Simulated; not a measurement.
# The vacancy V_Al in Al2O3 (R-3c) at charge +1, part 2 of 2

One charge state (+1) of a vacancy in Al2O3 (R-3c), run in a cell of 80 host atoms with 1 Al taken out.

Plane-wave PAW DFT, PBEsol and r2SCAN; relaxation and single points of a defect supercell at fixed charge in a uniform background.

So far: The structure; Relaxation, PBEsol.

## Step 3: Single point on the relaxed structure

Level of this step: plane-wave PAW DFT, PBEsol; single point of a charged defect supercell on the structure relaxed with PBEsol; PAW set soft_1.

The relaxed structure is kept and the sampling changed to a 2×2×2 shifted mesh. This run also reports how far each state near the gap is spread.

The sampling is now a 2×2×2 shifted mesh.

The input, qp1.point/input.yaml:

```yaml
crystal:
  checkpoint: "../qp1.relax_smeared.run"
  host: checkpoint
total_charge: 1
basis:
  ecutwfc: 420
  xc_grid: 2
hamiltonian:
  xc: pbesol
  pseudopotentials: { kind: paw, paw: { folder: soft_1 }, xc_functional: pbe }
kpoints:
  mp_grid: { grid: [2, 2, 2], shift: [0.5, 0.5, 0.5] }
scf:
  occupations: { method: fermi_dirac, width: 0.01 }
  max_iter: 100
output:
  forces: true
  eigenvalues: true
  charged_corrections:
    epsilon: [3.29, 3.29, 3.26]
    static_epsilon: [9.66, 9.66, 11.75]
    defect_position: [0.426023, 0.426023, 0.426023]
  eigenstates: { localisation: true }
  populations: true
checkpoint:
  read: "../qp1.relax_smeared.run"
  write: "../qp1.point.run"
  compress: false
  write_wavefunctions: false
  write_every: 100000
```

The run is started by

```console
> dft run input.yaml --threads 4 --pin off --max-ram 7536MiB --backend cpu --events-out ev --progress --plain --runs-dir out
```

Numbers of over 12 decimals in the logs are rounded to 6 here.

Log:

```text
[...]
crystal.checkpoint: the structure is that of <dir>, a `relax` run, at its step 6: its result, under pbesol at a charge of 1 e; 79 atoms read, 0 with a starting moment; crystal.structure_sha256 for this input is
[...]
Crystal: 79 atoms, lattice volume = 684.717 Å³
Basis set: ecut = 420 eV, 13355 PW (Γ), exchange–correlation on 144×144×144 points (8 copies of the dense FFT grid, shifted against one another)
Bands: 269, of which v1, the nominal top of the filled ones, is band 190 counted from 1 (189 counted from 0)
Symmetry: 1 space group operations
[...]
k-points: 4 of 8 (time reversal used)
[...]
Stability of the state it starts from, as read at its close in the unpolarized treatment: not read negative (Ritz values of 1 − χ₀K, real part plus size of imaginary part, from 1.2 to 1.2, by its mixing steps under no symmetry)
[...]
iter 1 solved again at ethr=2.70e-4 eV; its pass at ethr=3.10e-3 eV (dr2=1.03e0 eV) is discarded
[...]
SCF iter  10: F=-43301.158196 eV  HF=-43301.158196 eV  |F-HF|=7.46e-8  |Δ(HF+E_count)|=   5.32e-9  Δρ=3.70e-6  dr2=9.63e-8  ethr=2.63e-11  ⟨swp⟩=10.0  Hψ=4019  notcnv=0
SCF 1 converged in 10 iterations: F = -43301.158196 eV  dr2 = 9.63e-8
[...]
SCF converged after 10 iterations
Free energy (F): -43301.158196 eV
[...]
Internal energy: -43301.145186 eV  (E = F + TS)
E sigma→0 (E₀):  -43301.151691 eV
Entropy (-TS):   -0.013010 eV (-0.165 meV/atom)
Fermi energy:    7.192262 eV
[...]
--- Forces (eV/Å), atoms counted from 1 ---
  atom   1  Al     0.00078439    -0.00381528     0.01114260
  atom   2  Al     0.00062721    -0.00124187     0.05303691
  [... 14 atoms left out ...]
  atom  17  O      0.05979203    -0.04712017     0.03138525
  [... 1 atom left out ...]
  atom  19  O     -0.05531325     0.02762971    -0.01310405
  [... 4 atoms left out ...]
  atom  24  O     -0.07314959    -0.02501440     0.03126499
  atom  25  O      0.04862344     0.03475348    -0.01482660
  [... 6 atoms left out ...]
  atom  32  Al     0.04789504    -0.07575944     0.04685789
  [... 13 atoms left out ...]
  atom  46  O      0.01706393     0.07780072     0.02789987
  [... 1 atom left out ...]
  atom  48  O      0.00573956    -0.06510592    -0.01483547
  [... 3 atoms left out ...]
  atom  52  Al     0.03866879     0.08024750     0.04982699
  [... 9 atoms left out ...]
  atom  62  Al    -0.09023332    -0.00604103     0.04807186
  [... 17 atoms left out ...]
  max |Σ_I F_I| component: 6.49e-5 eV/Å
[...]
F Makov-Payne    = n/a  (the rows are of the electrons' constant alone; dft place-levels tells what screens the charge)
[...]
--- Band table (eV) ---
[...]
[... further k-points left out ...]
--- Löwdin populations: 79 sites ---
  site symbol       q [e]
     0     Al      1.7352
     1     Al      1.7383
  [... 14 atoms left out ...]
    16      O      6.6618
  [... 1 atom left out ...]
    18      O      6.6134
  [... 4 atoms left out ...]
    23      O      6.6622
    24      O      6.6131
  [... 6 atoms left out ...]
    31     Al      1.7227
  [... 13 atoms left out ...]
    45      O      6.6622
  [... 1 atom left out ...]
    47      O      6.6130
  [... 3 atoms left out ...]
    51     Al      1.7227
  [... 9 atoms left out ...]
    61     Al      1.7227
  [... 17 atoms left out ...]
  spilling = 0.007714 (of n_electrons = 380.000000)
```

Elapsed: 64 s, on 4 threads of Intel Xeon Platinum 8259CL at 2.50GHz (Skylake/Cascade Lake), shared host; peak memory 3.6 GiB.

Reading the cycles: dr2 is the Hartree energy of the density residual (eV), the measure of convergence; HF is the Harris–Foulkes estimate of the energy, which meets the free energy F at convergence.

Under PBEsol at a 2×2×2 shifted mesh the largest force component on this structure is 0.21 eV/Å, so it isn't at rest in these settings.

States next to the filling edge at the first k-point, on the run's own zero (eigenstates.tsv). The participation number counts the atoms that a state is spread over, of 79; bands count from 0.

```csv
spin,band,energy (eV),occupation,participation,largest share on,share
both,184,6.906,2.00,36.1,O25,0.06
both,185,6.938,2.00,42.3,O5,0.04
both,186,6.983,2.00,38.4,O5,0.05
both,187,7.115,2.00,17.1,O46,0.12
both,188,7.165,1.87,15.0,O24,0.13
both,189,7.177,1.64,26.0,O17,0.09
both,190,7.268,0.00,13.9,O19,0.14
both,191,7.304,0.00,16.6,O48,0.12
both,192,13.657,0.00,77.8,O36,0.02
both,193,15.123,0.00,77.4,O14,0.02
both,194,16.143,0.00,65.9,Al71,0.02
```

Valence electrons by atom (Löwdin), nearest atoms first, with the excess over far atoms of the same element, which can also hold differences between inequivalent host sites (the log counts sites from 0):

```
atom  distance from the centre (Å)  electrons  excess
 O25                          2.03      6.613  -0.141
 O19                          2.03      6.613  -0.141
 O48                          2.04      6.613  -0.141
 O24                          2.11      6.662  -0.092
 O46                          2.12      6.662  -0.092
 O17                          2.12      6.662  -0.092
 Al1                          2.55      1.735  -0.002
Al62                          2.70      1.723  -0.014
```

## Step 4: Single point, r2SCAN

r2SCAN on the same structure is run to see how far the result rests on the functional, though not on the errors that semilocal functionals share; the sampling changes too, to one point at (¼, ¼, ¼), so differences hold both changes.

The sampling is now one point at (¼, ¼, ¼).

The input, qp1.r2scan/input.yaml:

```yaml
crystal:
  checkpoint: "../qp1.relax_smeared.run"
  host: checkpoint
total_charge: 1
basis:
  ecutwfc: 500
  xc_grid: 2
hamiltonian:
  xc: r2scan
  pseudopotentials: { kind: paw, paw: { folder: soft_1 } }
kpoints:
  mp_grid: { grid: [1, 1, 1], shift: [0.25, 0.25, 0.25] }
scf:
  occupations: { method: fermi_dirac, width: 0.01 }
  max_iter: 100
output:
  forces: true
  eigenvalues: true
  charged_corrections:
    epsilon: [3.29, 3.29, 3.26]
    static_epsilon: [9.66, 9.66, 11.75]
    defect_position: [0.426023, 0.426023, 0.426023]
checkpoint:
  write: "../qp1.r2scan.run"
  compress: false
  write_wavefunctions: false
  write_every: 100000
```

Log:

```text
[...]
Crystal: 79 atoms, lattice volume = 684.717 Å³
Basis set: ecut = 500 eV, 17407 PW (Γ), exchange–correlation on 150×150×150 points (8 copies of the dense FFT grid, shifted against one another)
Bands: 269, of which v1, the nominal top of the filled ones, is band 190 counted from 1 (189 counted from 0)
Symmetry: 1 space group operations
[...]
k-points: 1
[...]
SCF iter   1: F=—  HF=-44195.454751 eV  |F-HF|=—  |Δ(HF+E_count)|=         —  Δρ=1.37e-1  dr2=1.26e2  dr2_τ=1.29e1  ethr=3.10e-3  ⟨swp⟩=6.0  Hψ=1164  notcnv=0  defer=57
[...]
SCF iter   3: F=—  HF=-44182.821347 eV  |F-HF|=—  |Δ(HF+E_count)|=   4.23e-2  Δρ=6.34e-2  dr2=2.81e1  dr2_τ=2.95e0  ethr=3.10e-3  ⟨swp⟩=5.0  Hψ=688  notcnv=0  defer=22
[...]
E sigma→0 (E₀):  -44177.868282 eV
Entropy (-TS):   -0.011687 eV (-0.148 meV/atom)
Fermi energy:    6.935198 eV
[...]
--- Forces (eV/Å), atoms counted from 1 ---
  atom   1  Al     0.00064107    -0.00399967     0.03667045
  atom   2  Al     0.00086524    -0.00143765     0.02432506
  [... 14 atoms left out ...]
  atom  17  O      0.02858326    -0.05525872    -0.00519466
  [... 1 atom left out ...]
  atom  19  O     -0.01667818    -0.05887572     0.04541317
  [... 4 atoms left out ...]
  atom  24  O     -0.06485864     0.00631948    -0.00579001
  atom  25  O     -0.04578151     0.04461115     0.04300426
  [... 6 atoms left out ...]
  atom  32  Al    -0.02496357     0.01367597    -0.02928338
  [... 13 atoms left out ...]
  atom  46  O      0.03988673     0.05491398    -0.00921715
  [... 1 atom left out ...]
  atom  48  O      0.06144167     0.01258132     0.04304976
  [... 3 atoms left out ...]
  atom  52  Al    -0.00223378    -0.02773039    -0.02592023
  [... 9 atoms left out ...]
  atom  62  Al     0.02388662     0.01273593    -0.02830225
  [... 17 atoms left out ...]
  max |Σ_I F_I| component: 2.10e-4 eV/Å
[...]
--- Band table (eV) ---
[...]
[key lines of the parts left out:]
SCF converged after 36 iterations
Free energy (F): -44177.874125 eV
```

It took 69 s on 4 threads; peak memory 1.8 GiB; 4.2 min of CPU time.

Under r2SCAN at one point at (¼, ¼, ¼) the largest force component on this structure is 0.07 eV/Å. Filled and empty levels lie 0.05 eV apart, against 0.05 eV under PBEsol at the same k-points.

From the caveats of place-levels on the PBEsol run of this state at a 2×2×2 shifted mesh, each cut to its opening words:

- charge +1: it parts from the run at its places by a charge that spreads by about 3.6 Å along one vector (1.4 Å or more is wide), by its potential at epsilon [3.29, 3.29, [...]
- charge +1: its displacements don't fall off away from the defect: farther atoms stand 0.017 Å off the host's places

## Step 5: Outcome

| Property | Result |
| --- | --- |
| charge | +1 |
| total moment | none, the run has no spin polarisation |
| energy over the lowest state of this charge, uncorrected | 0.37 eV |
| energy gained in the first finished relaxation of this state as set up | 3.09 eV, from the randomly displaced start |
| largest displacement from the ideal sites (PBEsol) | 0.18 Å |
| atoms nearest to the centre (PBEsol) | O 2.03, O 2.03, O 2.04, O 2.11, O 2.12, O 2.12 Å |
| states at the filling edge | filled in part |

At charge +1 the cell relaxes by 3.09 eV from its start (a figure that depends in part on that start) in its first finished relaxation; after the last one (PBEsol) atoms stand up to 0.18 Å from the ideal sites. place-levels (PBEsol) holds charge +1 at 2 μB (lowest) and 0 μB (0.33 eV over the lowest), and puts (+1/0) at 0.00 eV (with band filling) above the valence top, with a gap of 6.04 eV. Another run of this charge, with another spin or start, lies 0.37 eV lower under PBEsol at a 2×2×2 shifted mesh, so this is not the ground state. The energy fell by 3.092 eV from the randomly displaced start; against the sites as typed, O25 ends farthest off, by 0.18 Å, once the mean shift is taken out. Under PBEsol at a 2×2×2 shifted mesh the largest force component on this structure is 0.21 eV/Å, so it isn't at rest in these settings. Under PBEsol at a 2×2×2 shifted mesh, some levels at the filling edge are filled in part, under a smearing of 0.01 eV. Fixed occupations did not converge here, and a width of 0.01 eV did. What this leaves open: PBEsol makes the gap too small and tends to spread out bound carriers; force components of up to 0.21 eV/Å remain in a run at the final settings.

[Logs are printed without paths, hosts, clocks, repeated set-up lines and the standing remarks that a program may print on its own settings, such as how far it seeks lower states.]

[Hosts, paths, dates, database ids (printed as entryN), source tags and the programs' standing remarks are cut or masked in the printed files.]

[A defect's name tells the site on which it was built; relaxed atoms can leave that site.]

[For some hosts the program warned that the k-mesh of the response run may be too coarse for force constants and the static dielectric constant; such warnings are not shown here.]
